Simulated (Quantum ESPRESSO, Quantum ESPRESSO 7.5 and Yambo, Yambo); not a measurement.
**WSe2 (P6_3/mmc): G0W0 on several meshes in Yambo**

How does the mesh move the gap of WSe2 (P6_3/mmc)?

Method: PBE and many-body steps on it, plane waves, in Quantum ESPRESSO 7.5 and Yambo 5.3.0.

The database entry behind the starting cell differs from later determinations by our own check (a about 0.2 % long), so it need not match the best structure at ambient conditions.

## 1. Starting point

Symmetry: P6_3/mmc, No. 194, hexagonal system. The conventional cell has a = 3.290 Å, b = 3.290 Å, c = 12.970 Å, α = 90.00°, β = 90.00°, γ = 120.00°. Nearest to W lie 6 Se at 2.53 Å. Nearest to Se lie 3 W at 2.53 Å. Farther neighbours and most contacts between anions are not listed.

Coordinates:

```cif
data_structure
_symmetry_space_group_name_H-M 'P6_3/mmc'
_symmetry_Int_Tables_number 194
_cell_length_a 3.2900
_cell_length_b 3.2900
_cell_length_c 12.9700
_cell_angle_alpha 90.000
_cell_angle_beta 90.000
_cell_angle_gamma 120.000
_cell_volume 121.58
loop_
_atom_site_label
_atom_site_type_symbol
_atom_site_symmetry_multiplicity
_atom_site_Wyckoff_symbol
_atom_site_fract_x
_atom_site_fract_y
_atom_site_fract_z
_atom_site_occupancy
W1 W 2 c 0.33333 0.66667 0.25000 1
Se1 Se 4 f 0.33333 0.66667 0.62100 1
```

The cell and positions come from the Crystallography Open Database and are kept as given unless a step says otherwise. Spin-orbit coupling is left out unless a step names it.

## 2. Empty states on the mesh, 3×3×1 mesh, 121 bands

This step: Quantum ESPRESSO 7.5; DFT, PBE, plane waves, norm-conserving pseudopotentials.

The sums over transitions need many empty states on a uniform mesh; this step solves for them.

Input file pw.in:

```
&control
  calculation = 'nscf'
  prefix = 'x'
  outdir = 'o'
  pseudo_dir = 'pseudo'
/
&system
  ibrav = 0
  nat = 6
  ntyp = 2
  ecutwfc = 104.0
  nbnd = 121
  force_symmorphic = .true.
/
&electrons
  conv_thr = 1e-9
  electron_maxstep = 80
  diago_full_acc = .true.
  diago_thr_init = 5e-6
/
ATOMIC_SPECIES
  W 183.84 W.upf
  Se 78.971 Se.upf
CELL_PARAMETERS angstrom
  3.2900000000 -0.0000000000 0.0000000000
  -1.6450000000 2.8492235785 0.0000000000
  0.0000000000 0.0000000000 12.9700000000
ATOMIC_POSITIONS crystal
  W 0.3333333333 0.6666666667 0.2500000000
  W 0.6666666667 0.3333333333 0.7500000000
  Se 0.3333333333 0.6666666667 0.6210000000
  Se 0.6666666667 0.3333333333 0.1210000000
  Se 0.3333333333 0.6666666667 0.8790000000
  Se 0.6666666667 0.3333333333 0.3790000000
K_POINTS automatic
  3 3 1 0 0 0
```

Run with:

```
$ OMP_NUM_THREADS=1 mpirun -n 8 pw.x -nk 4 -in pw.in > pw.out
```

Log:

```text
Program PWSCF v.7.5 starts

     This program is part of the open-source Quantum ESPRESSO suite
     for quantum simulation of materials; please cite
         "P. Giannozzi et al., J. Phys.:Condens. Matter 21 395502 (2009);
         "P. Giannozzi et al., J. Phys.:Condens. Matter 29 465901 (2017);
         "P. Giannozzi et al., J. Chem. Phys. 152 154105 (2020);
     in publications or presentations arising from this work. More details at

     Atomic positions and unit cell read from directory:
     o/x.save/

     Message from routine setup:
[...]
-194.2348-194.2348-194.2347-194.2347-133.7324-133.7324-133.7324-133.7324
  -133.7323-133.7323-133.7323-133.7323-133.6925-133.6925-133.6925-133.6925
[...]
19.7671  21.1556  23.4343  23.4343  24.1233  24.2434  24.2434  25.3350
     [... 4 further rows ...]
    40.5163  40.5163  40.9680  41.0689  41.0689  41.4399  41.4399  42.1334
    42.5119

     highest occupied, lowest unoccupied level (ev):    13.9730   15.3033

     XML data file, pseudopotentials, collected wavefunctions

=------------------------------------------------------------------------------=
   JOB DONE.
=------------------------------------------------------------------------------=
```

Run time: 9.3 s. Hardware: 8 MPI ranks of Arm Neoverse V2, shared host; peak memory 0.97 GiB; 73 s of CPU time.

Numbers from this step:

| Item | Value |
| --- | --- |
| gap | 1.330 eV |
| k of the valence top | 0, 0, 0 |
| k of the conduction bottom | 0.3333, 0.3333, 0 |
| least direct gap | 1.524 eV |
| k points computed | 3 |
| lowest point of the top converged band, above the valence top | 28.07 eV |

On this mesh the gap is 1.330 eV.

The density comes from a self-consistent run that is not shown.

## 3. Conversion and set-up

This step: Yambo 5.3.0; conversion and set-up on PBE, plane waves, norm-conserving pseudopotentials.

The states are converted to the many-body program's format and the q mesh is built.

Run with:

```
$ (cd o/x.save; p2y > p2y.log; mv SAVE ../..); yambo > setup.log
```

Log:

```text
 Yambo, version 5.3.0

 [02] CORE Variables Setup
 =========================

  [02.01] Unit cells
  ==================

  Cell kind             :  HCP
  Atoms in the cell     :  W  Se
  number of W  atoms    :  2
  number of Se atoms    :   4

  List of atomic masses
  Mass of W     :  183.8400
  Mass of Se    :  78.97100

  List of atomic coordinates    : [cc]
  W1       : -0.31086E-09   3.5895       6.1274      order 1
  W2       :   3.10860   1.79475  18.38231  order 2
  Se1       : -0.31086E-09   3.5895       15.221      order 3
[...]
0.000000  0.000000  0.000000  0.000000  0.000000  0.000000  0.000000  0.000000
   0.000000

 [03] Transferred momenta grid and indexing
 ==========================================

 IBZ Q-points                                      :  3
 BZ  Q-points                                      :   9

 K/Q-points units:
 rlu = crystal or reduced units; cc = cartesian coordinates; iku = interal k-units

 Q [1]          [rlu]:  0.000000  0.000000  0.000000
 Q [2]          [rlu]: -0.24284E-17  0.33333       0.0000
 Q [3]          [rlu]:  0.333333  0.333333  0.000000

  [03.01] X indexes
  =================

   [03.01.01] Sigma indexes
   ========================

 [06] Game Over & Game summary
```

## 4. 3×3×1

G0W0 replaces the xc potential by the self-energy, built once from these orbitals. Only a window of levels is corrected, while the sums run over the empty bands that the input names.

This step: G0W0 on PBE, plane waves, norm-conserving pseudopotentials.

Input file gw13.in:

```
HF_and_locXC
gw0
dyson
ppa
em1d
rim_cut
RandQpts= 1000000
RandGvec= 1 RL
EXXRLvcs= 104 Ry
VXCRLvcs= 416 Ry
Chimod= "HARTREE"
% BndsRnXp
 1 | 121 |
%
NGsBlkXp= 6.5 Ry
% LongDrXp
 1 | 1 | 1 |
%
% GbndRnge
 1 | 121 |
%
DysSolver= "n"
ExtendOut
PPAPntXp= 27.21138 eV
% QPkrange
 1 | 1 | 61 | 64 |
 3 | 3 | 61 | 64 |
%
```

Run with:

```
$ OMP_NUM_THREADS=2 mpirun -n 4 yambo -F gw13.in -J gw13 -C gw13 > gw13.log
```

Log:

```text
 Yambo, version 5.3.0

 [02] CORE Variables Setup
 =========================

  [... cell, symmetries and grids as in the set-up ...]

  [02.05] Energies & Occupations
  ==============================

  [X] === General ===
  [X] Electronic Temperature                        :  0.000000  0.000000 [eV K]
  [X] Bosonic    Temperature                        :  0.000000  0.000000 [eV K]
  [X] Finite Temperature mode                       : no
  [X] El. density                                   :  0.10199E+25 [cm-3]
  [X] Fermi Level                                   :  13.97297 [eV]

  [X] === Gaps and Widths ===
  [X] Conduction Band Min                           :  1.330363 [eV]
  [X] Valence Band Max                              :  0.000000 [eV]
  [X] Filled Bands                                  :   62
  [X] Empty Bands                                   :   63  121
  [X] Direct Gap                                    :  1.523861 [eV]
  [X] Direct Gap localized at k                     :  3
  [X] Indirect Gap                                  :  1.330363 [eV]
  [X] Indirect Gap between kpts                     :  1  3
  [X] Last valence band width                       :  1.440995 [eV]
  [X] 1st conduction band width                     :  1.310568 [eV]

 [03] Transferred momenta grid and indexing
 ==========================================

 IBZ Q-points                                      :  3
 BZ  Q-points                                      :   9

 K/Q-points units:
 rlu = crystal or reduced units; cc = cartesian coordinates; iku = interal k-units

 Q [1]          [rlu]:  0.000000  0.000000  0.000000
 Q [2]          [rlu]: -0.24284E-17  0.33333       0.0000
 Q [3]          [rlu]:  0.333333  0.333333  0.000000

 [04] Coloumb potential Random Integration (RIM)
 ===============================================

  [04.01] RIM initialization
  ==========================

  * Diagonal components only detected *

  8 x (sBL volume)        :  0.268737 [a.u.]
  sBZ random points       :  1000000
  Points outside the sBZ  :   7993074
  RL volume               :  0.302330 [a.u.]
  Integrated volume       :  0.302592 [a.u.]

  [04.02] RIM integrals
  =====================

  Gamma point sphere radius             :  0.117056 [a.u.]
  Points outside the sphere             :   799766
  [Int_sBZ(q=0) 1/q^2]*(Vol_sBZ)^(-1/3) =:  7.607998
                                 should be <:  7.795600

  Summary of Coulomb integrals for non-metallic bands |Q|[au] RIM/Bare

  Q [1] 0.100000E-4 0.975935 * Q [2] 0.388985 1.109779
  Q [3] 0.673742 1.036777

 [05] Dipoles
 ============

  [05.01] Setup: observables and procedures
  =========================================

  [WARNING] [x,Vnl] slows the Dipoles computation. To neglect it rename the ns.kb_pp file

 [06] Dynamic Dielectric Matrix (PPA)
 ====================================

 [WR./gw13//ndb.pp]--------------------------------------------------------------
  Brillouin Zone Q/K grids (IBZ/BZ)                :   3   9   3   9
  RL vectors                                       :  17593 [WF]
  Coulomb cutoff potential                         : none
  Electronic Temperature                           :  0.000000 [K]
  Bosonic    Temperature                           :  0.000000 [K]
  PPA    diel. fun.  energies                      : Perdew, Burke & Ernzerhof(X)+Perdew, Burke & Ernzerhof(C)
  wavefunctions                                    : Perdew, Burke & Ernzerhof(X)+Perdew, Burke & Ernzerhof(C)
  Global Gauge                                     : length
  X matrix size                                    :  229
  X band range                                     :    1  121
  X e/h energy range                               : -1.000000 -1.000000 [eV]
  X Time ordering                                  : R
  X Hxc Kernel                                     : HARTREE
  X Drude frequency                                :  0.000000  0.000000
  X poles                                          :  100.0000 [o/o]
  RL vectors in the sum                            :  17593
  [r,Vnl] included                                 : yes
  Field direction                                  :  0.577350E-5  0.577350E-5  0.577350E-5
  BZ energy Double Grid                            : no
  BZ energy DbGd points                            : 0
  BZ Q point size factor                           : -1.000000
  X Optical Averaged directions                    : none

 [07] Local Exchange-Correlation + Non-Local Fock
 ================================================

 [VXC] Plane waves :  117381
 [EXS] Plane waves :  14629

 QP @ state[ 1 ] K range:  1  1
 QP @ state[ 1 ] b range:   61   64
 QP @ state[ 2 ] K range:  3  3
 QP @ state[ 2 ] b range:   61   64

 [xc] Functional : Perdew, Burke & Ernzerhof(X)+Perdew, Burke & Ernzerhof(C)
 [xc] LIBXC used to calculate xc functional
  PP Number of Atomic Species                      :  2
  NLCC RL compoments                               :  117381
  PP Number of Atomic Species                      :  2
  NLCC RL compoments                               :  117381

 [xc] E_xc :  -116.4341 [Ha]
      E_xc :  -232.8681 [Ry]

  Local XC kind (lXC) : Perdew, Burke & Ernzerhof(X)+Perdew, Burke & Ernzerhof(C)
  Non-Local XC kind (nlXC) : Hartree-Fock

  Corrections @ K [1] :  [eV]
 <61|nlXC|61> = -17.02108  0.27383E-18 <61|lXC|61> = -14.82644 -0.26349E-23
 <62|nlXC|62> = -16.29343 -0.16610E-17 <62|lXC|62> = -16.04557 -0.37763E-15
 <63|nlXC|63> = -11.36845  0.57848E-17 <63|lXC|63> = -15.99429  0.37763E-15
 <64|nlXC|64> = -11.36988  0.59588E-17 <64|lXC|64> = -15.99427 -0.18882E-15

  Corrections @ K [3] :  [eV]
 <61|nlXC|61> = -15.69451 -0.10393E-17 <61|lXC|61> = -14.95296  0.47204E-16
 <62|nlXC|62> = -16.21962 -0.16405E-17 <62|lXC|62> = -15.59420  0.35403E-16
 <63|nlXC|63> = -11.27427  0.53262E-17 <63|lXC|63> = -16.26037 -0.56645E-15
 <64|nlXC|64> = -11.27436 -0.46114E-17 <64|lXC|64> = -16.26037  0.47204E-16

  [07.01] Hartree-Fock occupations report
  =======================================

  [Hartree-Fock] === General ===
  [Hartree-Fock] Electronic Temperature             :  0.000000  0.000000 [eV K]
  [Hartree-Fock] Bosonic    Temperature             :  0.000000  0.000000 [eV K]
  [Hartree-Fock] Finite Temperature mode            : no
  [Hartree-Fock] El. density                        :  0.10199E+25 [cm-3]
  [Hartree-Fock] Fermi Level                        :  13.97297 [eV]

  [Hartree-Fock] === Gaps and Widths ===
  [Hartree-Fock] Conduction Band Min                :  1.555582 [eV]
  [Hartree-Fock] Valence Band Max                   : -0.247860 [eV]
  [Hartree-Fock] Filled Bands                       :   62
  [Hartree-Fock] Empty Bands                        :   63  121
  [Hartree-Fock] Direct Gap                         :  2.996577 [eV]
  [Hartree-Fock] Direct Gap localized at k          :  2
  [Hartree-Fock] Indirect Gap                       :  1.803442 [eV]
  [Hartree-Fock] Indirect Gap between kpts          :  1  2
  [Hartree-Fock] Last valence band width            :  1.193135 [eV]
  [Hartree-Fock] 1st conduction band width          :  5.711188 [eV]

 [08] Dyson equation: Newton solver
 ==================================

  [08.01] G0W0 (W PPA)
  ====================

  [  GW  ] Bands range     :    1  121
  [GW/PPA] G damping       :  0.100000 [eV]

  QP @ state[ 1 ] K range:  1  1
  QP @ state[ 1 ] b range:   61   64
  QP @ state[ 2 ] K range:  3  3
  QP @ state[ 2 ] b range:   61   64

   Sc/G bands                                       :    1  121
   Sc/G damping                                     :  0.100000 ev
   Sc bands terminator                              : no
   Sx RL components                                 :  14629

   QP @ state[ 1 ] K range                          :  1  1
   QP @ state[ 1 ] b range                          :   61   64
   QP @ state[ 2 ] K range                          :  3  3
   QP @ state[ 2 ] b range                          :   61   64
   GF energies kind                                 : Perdew, Burke & Ernzerhof(X)+Perdew, Burke & Ernzerhof(C)
   GF WF`s kind                                     : Perdew, Burke & Ernzerhof(X)+Perdew, Burke & Ernzerhof(C)
   Xs energies kind                                 : Perdew, Burke & Ernzerhof(X)+Perdew, Burke & Ernzerhof(C)
   Xs WF`s kind                                     : Perdew, Burke & Ernzerhof(X)+Perdew, Burke & Ernzerhof(C)

 [11] Game Over & Game summary
```

Numbers from this step:

```
G0W0 gap on the points computed              : 1.900 eV
starting gap on the mesh                     : 1.330 eV
k of the valence top                         : 0, 0, 0
k of the conduction bottom                   : 0.3333, 0.3333, 0
least direct G0W0 gap on the computed points : 2.156 eV
Z at the valence top                         : 0.7965
Z at the conduction bottom                   : 0.7913
```

The gap on the mesh goes from 1.33 eV to 1.90 eV, a correction of +0.57 eV.

## 5. Empty states on the mesh, 6×6×2 mesh, 121 bands

This step: Quantum ESPRESSO 7.5; DFT, PBE, plane waves, norm-conserving pseudopotentials.

Edit pw.in of step 2 so:

```diff
@@ -35,2 +35,2 @@
 K_POINTS automatic
-  3 3 1 0 0 0
+  6 6 2 0 0 0
```

Run with:

```
$ OMP_NUM_THREADS=1 mpirun -n 8 pw.x -nk 4 -in pw.in > pw.out
```

Log:

```text
[banner, memory and clock lines left out]
Program PWSCF v.7.5 starts

     Atomic positions and unit cell read from directory:
     o/x.save/

     Message from routine setup:
     using ibrav=0 with symmetry is DISCOURAGED, use correct ibrav instead

     bravais-lattice index     =            0
     lattice parameter (alat)  =       6.2172  a.u.
     unit-cell volume          =     820.4630 (a.u.)^3
     number of atoms/cell      =            6
     number of atomic types    =            2
     number of electrons       =       124.00
[...]
42.3557

          k = 0.0000 0.1925 0.0000 ( 14661 PWs)   bands (ev):

  -194.2348-194.2348-194.2347-194.2347-133.7324-133.7324-133.7324-133.7323
  -133.7323-133.7323-133.7323-133.7323-133.6925-133.6925-133.6925-133.6925
[...]
22.3426  22.7907  22.8077  23.2073  23.5127  24.0172  24.4959  25.1173
     [... 4 further rows ...]
    38.8484  39.7800  39.8191  40.0310  40.4615  41.2001  41.8576  42.7070
    43.0446

          k = 0.0000 0.1925-0.1268 ( 14660 PWs)   bands (ev):

     [... further k-points ...]

     highest occupied, lowest unoccupied level (ev):    13.9730   14.9521

     XML data file, pseudopotentials, collected wavefunctions
```

Wall time 33 s (8 MPI ranks); peak memory 1.1 GiB; 4.4 min of CPU time.

Numbers from this step:

```yaml
gap: 0.9791 eV
k_of_the_valence_top: 0, 0, 0
k_of_the_conduction_bottom: 0.1667, 0.1667, 0
least_direct_gap: 1.524 eV
k_points_computed: 14
lowest_point_of_the_top_converged_band_above_the_valence_top: 28.04 eV
```

On this mesh the gap is 0.979 eV.

(Continued in part 2 of 2.)

[Paths, hosts, dates, memory and timing lines, banners, echoed tables and standing remarks are left out of the program output.]

[Logs are printed without paths, hosts, clocks, repeated set-up lines and the standing remarks that a program may print on its own settings, such as how far it seeks lower states.]

[Runs of the session that timed out or met a known fault of the program may be left out.]

[Hosts, paths, dates, database ids (printed as entryN), source tags and the programs' standing remarks are cut or masked in the printed files.]
